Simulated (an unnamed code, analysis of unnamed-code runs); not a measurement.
# BN (F-43m): Ca_B, q = −1, part 2 of 2

How does the lattice of BN (F-43m) respond to Ca_B at charge −1, and which states lie at the filling edge? The model is a cell of 64 host atoms with 1 B taken out and 1 Ca put in.

unnamed code; plane-wave PAW DFT, r2SCAN; relaxation and single points of a defect supercell at fixed charge in a uniform background.

So far: Starting point; Relaxing the atoms, r2SCAN.

### 3. Single point on the relaxed structure

Level of this step: plane-wave PAW DFT, r2SCAN; single point of a charged defect supercell on the structure relaxed with r2SCAN (unnamed code).

The relaxed structure is kept and the sampling changed to a 2×2×2 shifted mesh. This run also reports how far each state near the gap is spread.

The sampling is now a 2×2×2 shifted mesh.

Contents of qm1.point/input.yaml:

```yaml
crystal:
  checkpoint: "../qm1.relax_smeared.run"
  host: checkpoint
total_charge: -1
basis:
  ecutwfc: 500
  xc_grid: 2
hamiltonian:
  xc: r2scan
kpoints:
  mp_grid: { grid: [2, 2, 2], shift: [0.5, 0.5, 0.5] }
scf:
  occupations: { method: fermi_dirac, width: 0.01 }
  max_iter: 100
output:
  forces: true
  eigenvalues: true
  charged_corrections:
    epsilon: 4.61
    static_epsilon: 6.79
    defect_position: [0.5, 0.5, 0.5]
  eigenstates: { localisation: true }
  populations: true
  band_densities: [{ bands: [v1, v1] }, { bands: [c1, c1] }]
  write_density: true
  write_potential: true
  volumetric_format: npy
  elf: true
checkpoint:
  read: "../qm1.relax_smeared.run"
  write: "../qm1.point.run"
  compress: false
  write_wavefunctions: false
  write_every: 100000
```

The run is started by

```console
dft run input.yaml --threads 4 --pin off --max-ram 8478MiB --backend cpu --events-out ev --progress --plain --runs-dir out
```

Numbers of over 12 decimals in the logs are rounded to 6 here.

The log of the run:

```text
[...]
Warning: the atoms were moved onto the symmetric positions of the space group found under crystal.symmetry.tolerance 1.0e-5 (fractional; [...]
Warning: checkpoint.read: the run can stay near the saved state's solution: 34 site(s) moved relative to the saved geometry (max |Δs| = 2.127e-6 fractional); [...]
crystal.checkpoint: the structure is that of <dir>, a `relax` run, at its step 6: its result, under r2scan at a charge of -1 e; 64 atoms read, 0 with a starting moment; crystal.structure_sha256 for this input is
[...]
Crystal: 64 atoms, lattice volume = 376.283 Å³
Basis set: ecut = 500 eV, 9627 PW (Γ), exchange–correlation on 108×108×108 points (8 copies of the dense FFT grid, shifted against one another)
Bands: 196, of which v1, the nominal top of the filled ones, is band 132 counted from 1 (131 counted from 0)
Symmetry: 2 space group operations
[...]
k-points: 3 of 8 (time reversal used)
[...]
SCF iter   6: F=-19049.253318 eV  HF=-19049.253318 eV  |F-HF|=6.33e-9  |Δ(HF+E_count)|=   1.36e-8  Δρ=2.67e-6  dr2=2.06e-8  dr2_τ=4.57e-9  ethr=3.79e-11  ⟨swp⟩=21.7  Hψ=3727  notcnv=0
SCF 1 converged in 6 iterations: F = -19049.253318 eV  dr2 = 2.06e-8
[...]
SCF converged after 6 iterations
Free energy (F): -19049.253318 eV
[...]
Internal energy: -19049.253318 eV  (E = F + TS)
E sigma→0 (E₀):  -19049.253318 eV
Fermi energy:    14.893142 eV
[...]
--- Forces (eV/Å), atoms counted from 1 ---
  atom   1  B      0.00018019     0.00002177    -0.00018019
  atom   2  B      0.01677031     0.02331120    -0.02345653
  [... 5 atoms left out ...]
  atom   8  N      0.00154584     0.00274386    -0.00154584
  [... 3 atoms left out ...]
  atom  12  B     -0.04310460    -0.06528289     0.04310460
  [... 6 atoms left out ...]
  atom  19  B     -0.04318321    -0.04314767     0.06526494
  [... 8 atoms left out ...]
  atom  28  B     -0.04283403     0.06516879    -0.04292331
  [... 2 atoms left out ...]
  atom  31  N      0.00111916    -0.00174295     0.00212931
  [... 2 atoms left out ...]
  atom  34  B     -0.06526494    -0.04314767     0.04318321
  [... 11 atoms left out ...]
  atom  46  N     -0.00212931    -0.00174295    -0.00111916
  [... 3 atoms left out ...]
  atom  50  B      0.06508679    -0.04320449    -0.04297828
  [... 2 atoms left out ...]
  atom  53  N     -0.00122733     0.00153852     0.00122733
  [... 3 atoms left out ...]
  atom  57  Ca     0.00109294    -0.00007555    -0.00109294
  [... 7 atoms left out ...]
  max |Σ_I F_I| component: 2.94e-3 eV/Å
--- Charged-cell corrections in eV (Makov–Payne, q = -1.000 e, ε = 4.610 of the electrons, 6.790 with the ions) ---
[...]
E_corr1          = +0.613792  (monopole, q²α_M/2εL)
  F Makov-Payne    = n/a  (the rows are of the electrons' constant alone; dft place-levels tells what screens the charge)
[...]
--- Band table (eV) ---
[...]
[... further k-points left out ...]
--- Löwdin populations: 64 sites ---
  site symbol       q [e]
     0      B      2.6493
     1      B      2.6506
  [... 5 atoms left out ...]
     7      N      5.5900
  [... 3 atoms left out ...]
    11      B      2.6931
  [... 6 atoms left out ...]
    18      B      2.6930
  [... 8 atoms left out ...]
    27      B      2.6930
  [... 2 atoms left out ...]
    30      N      5.5900
  [... 2 atoms left out ...]
    33      B      2.6930
  [... 11 atoms left out ...]
    45      N      5.5900
  [... 3 atoms left out ...]
    49      B      2.6930
  [... 2 atoms left out ...]
    52      N      5.5900
  [... 3 atoms left out ...]
    56     Ca      8.0980
  [... 7 atoms left out ...]
  spilling = 0.005305 (of n_electrons = 264.000000)
--- Band densities, each state counted as filled ---
  window                                       electrons  max residual (eV)  cut levels
  bands: [v1, v1]                               2.000000             3.5e-9           2
  bands: [c1, c1]                               2.000000             2.0e-4           3
```

The job ended after 32 s (4 threads of Arm Neoverse V2, shared host; peak memory 1.7 GiB; 2 min of CPU time).

In the SCF lines HF is the Harris–Foulkes energy and dr2 the Hartree energy of the density residual, in eV; the loop may stop once dr2 is under the threshold and the program's other checks hold. Hψ counts applications of the Hamiltonian.

Under r2SCAN at a 2×2×2 shifted mesh the largest force component on this structure is 0.07 eV/Å.

From eigenstates.tsv, first k-point; energies on the run's zero. The participation number counts the atoms that a state is spread over, of 64; bands count from 0.

```csv
spin,band,energy (eV),occupation,participation,largest share on,share
both,126,10.897,2.00,44.6,N14,0.04
both,127,10.897,2.00,44.6,N61,0.05
both,128,11.503,2.00,8.6,N31,0.19
both,129,12.085,2.00,3.7,N8,0.50
both,130,12.272,2.00,7.2,N53,0.33
both,131,12.272,2.00,7.2,N31,0.25
both,132,17.514,0.00,57.8,Ca57,0.04
both,133,17.514,0.00,57.8,Ca57,0.04
both,134,17.605,0.00,58.7,Ca57,0.04
both,135,18.825,0.00,45.6,Ca57,0.08
both,136,18.900,0.00,54.0,Ca57,0.04
```

Under r2SCAN at the first k-point of a 2×2×2 shifted mesh, the highest filled state is spread over 7 of 64 atoms, and the lowest empty one, 5.24 eV above it, is spread over 58 of 64 atoms.

Löwdin populations of the atoms near the centre, and their excess over far atoms of the same element, which can also hold differences between inequivalent host sites (the log counts sites from 0):

```csv
atom,distance from the centre (Å),electrons,excess
Ca57,0.01,8.098,-
N8,1.93,5.590,0.265
N31,1.95,5.590,0.265
N53,1.95,5.590,0.265
N46,1.95,5.590,0.265
B19,2.60,2.693,0.036
B12,2.60,2.693,0.036
B34,2.60,2.693,0.036
```

Smooth density of the highest filled band in the ac plane at fractional y = 0.500, through the centre, with atoms of B and Ca within 0.45 Å of it.

Ten steps, logarithmic in the rise over the least value, from '_' (0.00 × 1e-2 Å⁻³) to '@' (7.01 × 1e-2 Å⁻³), each cell a mean:
```
====::..__________________________..==++
==::::--::........____......__..::::--==
....--====::..::..______::::..--====::::
__..--++==::....________..::..--++==::__
__..::--::....__..______......::==--::__
____..........====::..::--::........____
__..::::....==****==::==++++::........__
__..::..__::++####****##**++--........__
__________..==**##%%@@@@##==--__________
__________..::--##@@@@@@**::..__________
__________..--++%%@@@@@@**--..__________
__......__::++######%%%%**++::____..____
__..::::..::++####==--++++++::__......__
____..::::..--++++--..--==--........____
____::::::....::::::__........__....____
__..==++++::....__________....::--::..__
....==**++--..::..______..::..::----::..
--::::====::__::..______..::....::::::::
++++::....____....________..____....::==
==++--..__________________________..--==
```
Columns run along a (7.2 Å), rows up along c (7.2 Å). Atoms in or near the plane, at fractional coordinates: B at (0.00, 0.00), B at (0.25, 0.25), B at (0.00, 0.50), B at (0.25, 0.76), B at (0.50, 0.00), B at (0.76, 0.25), Ca at (0.50, 0.50), B at (0.76, 0.76).

Smooth density of the lowest empty band in the ac plane at fractional y = 0.500, through the centre, with atoms of B and Ca within 0.45 Å of it.

Ten steps, logarithmic in the rise over the least value, from '_' (0.07 × 1e-2 Å⁻³) to '@' (2.04 × 1e-2 Å⁻³), each cell a mean:
```
####**==::..::==++******==--::..--++####
##****++--====++****##****++==--==++**##
++++++++++******++++==++********++++++++
::--==****####++==::..--++**####**++==--
__::==******%%**==::..--++####**##**--..
__--++**##%%%%##**==--==**%%%%####**==::
::==++****%%%%%%**++==++##%%%%##****++--
--++**++==**################**++++****==
++****==::==++**%%@@@@@@##++==----++****
++##**--__::==++%%@@@@@@##==--....==##**
++##**==..--==++%%@@@@@@##++==::::++****
==****++==++****##%%%%%%##****====++**++
::++******##%%##**++++**######**++**++==
..--++**##%%%%%%**====++##%%%%%%##**==::
__::++****##%%##++--::==**%%%%**##**==..
..::==******##**==..__::==**##****++==::
====++++********++==--==++********++++==
****++++==++++************++++====++****
####**==::::--++**####**++==--::--++**##
++##**==..__..::==++++++--::____::++####
```
Columns run along a (7.2 Å), rows up along c (7.2 Å). Atoms in or near the plane, at fractional coordinates: B at (0.00, 0.00), B at (0.25, 0.25), B at (0.00, 0.50), B at (0.25, 0.76), B at (0.50, 0.00), B at (0.76, 0.25), Ca at (0.50, 0.50), B at (0.76, 0.76).

Valence density in the ac plane at fractional y = 0.500, through the centre, with atoms of B and Ca within 0.45 Å of it. It is the smooth field of the valence electrons, not physical close to the nuclei.

Values in e/Å³, 11 rows by 16 columns, each cell a mean:
```
0.6 0.7 0.4 0.2 0.2 0.3 0.6 0.7 0.6 0.7 0.4 0.2 0.2 0.3 0.6 0.7
0.3 0.5 0.6 0.6 0.6 0.6 0.5 0.4 0.3 0.5 0.6 0.6 0.6 0.6 0.5 0.4
0.1 0.2 0.5 0.6 0.5 0.6 0.3 0.1 0.1 0.2 0.5 0.6 0.5 0.6 0.4 0.2
0.3 0.4 0.6 0.6 0.6 0.5 0.3 0.2 0.2 0.2 0.4 0.5 0.6 0.6 0.5 0.3
0.6 0.7 0.5 0.3 0.2 0.2 0.7 2.4 3.1 1.4 0.3 0.2 0.2 0.4 0.6 0.6
0.5 0.6 0.4 0.1 0.1 0.2 1.2 4.7 5.8 2.7 0.4 0.1 0.1 0.2 0.5 0.6
0.5 0.6 0.6 0.4 0.3 0.3 0.5 1.3 1.6 0.8 0.3 0.3 0.3 0.5 0.6 0.6
0.2 0.3 0.6 0.7 0.6 0.5 0.3 0.1 0.1 0.2 0.4 0.6 0.6 0.7 0.4 0.2
0.1 0.3 0.6 0.6 0.6 0.6 0.4 0.2 0.1 0.3 0.5 0.7 0.5 0.7 0.4 0.2
0.5 0.6 0.6 0.5 0.4 0.5 0.6 0.5 0.4 0.6 0.6 0.5 0.4 0.5 0.6 0.5
0.6 0.7 0.4 0.2 0.1 0.3 0.5 0.6 0.5 0.7 0.4 0.2 0.1 0.3 0.5 0.7
```
Columns run along a (7.2 Å), rows up along c (7.2 Å). Atoms in or near the plane, at fractional coordinates: B at (0.00, 0.00), B at (0.25, 0.25), B at (0.00, 0.50), B at (0.25, 0.76), B at (0.50, 0.00), B at (0.76, 0.25), Ca at (0.50, 0.50), B at (0.76, 0.76).

From the caveats of place-levels on the r2SCAN run of this state at a 2×2×2 shifted mesh, each cut to its opening words:

- charge −1: it parts from the run at its places by a charge that spreads by about 1.7 Å along one vector (1.3 Å or more is wide), by its potential at epsilon 4.61, taken [...]
- charge −1: its alignment with the host at atomic sites is doubtful: the mean over the far sites moves by -0.1554 eV from their farther parts to their nearer, more than [...]

### 4. Outcome

| Quantity | Value |
| --- | --- |
| charge | −1 |
| total moment | none, the run has no spin polarisation |
| energy gained in the first finished relaxation of this state as set up | 20.13 eV, from the randomly displaced start |
| largest displacement from the ideal sites | 0.38 Å |
| neighbours of Ca57 | N 1.94, N 1.94, N 1.94, N 1.94, B 2.61, B 2.61, B 2.61, B 2.61, B 2.61, B 2.61, B 2.61, B 2.61, B 2.61, B 2.61 Å |
| move of Ca57 off its site | 0.00 Å |
| highest filled state at the first k-point | spread over 7 of 64 atoms |
| lowest empty state at the first k-point | 5.24 eV above it, spread over 58 of 64 atoms |

What this shows: At charge −1 the cell relaxes by 20.13 eV from its start (a figure that depends in part on that start) in its first finished relaxation; after the last one (r2SCAN) atoms stand up to 0.38 Å from the ideal sites; at the first k-point the highest filled state is spread over 7 of 64 atoms and the lowest empty one lies 5.24 eV above it. place-levels (r2SCAN) holds charge −1 at 0 μB, and puts (0/−1) at 1.17 eV above the valence top, with a gap of 5.00 eV. The energy fell by 20.134 eV from the randomly displaced start; against the sites as typed, N8 ends farthest off, by 0.38 Å, once the mean shift is taken out. Against a neutral run at the same places, place-levels reads the difference in charge as wide (1.69 Å where it is widest against the cell, wide from 1.25 Å); the carrier so read can be that of either run. Limits: the images are only 7.2 Å apart; r2SCAN makes the gap too small and tends to spread out bound carriers.

[Logs are printed without paths, hosts, clocks, repeated set-up lines and the standing remarks that a program may print on its own settings, such as how far it seeks lower states.]

[Hosts, paths, dates, database ids (printed as entryN), source tags and the programs' standing remarks are cut or masked in the printed files.]

[A defect's name tells the site on which it was built; relaxed atoms can leave that site.]

[For some hosts the program warned that the k-mesh of the response run may be too coarse for force constants and the static dielectric constant; such warnings are not shown here.]
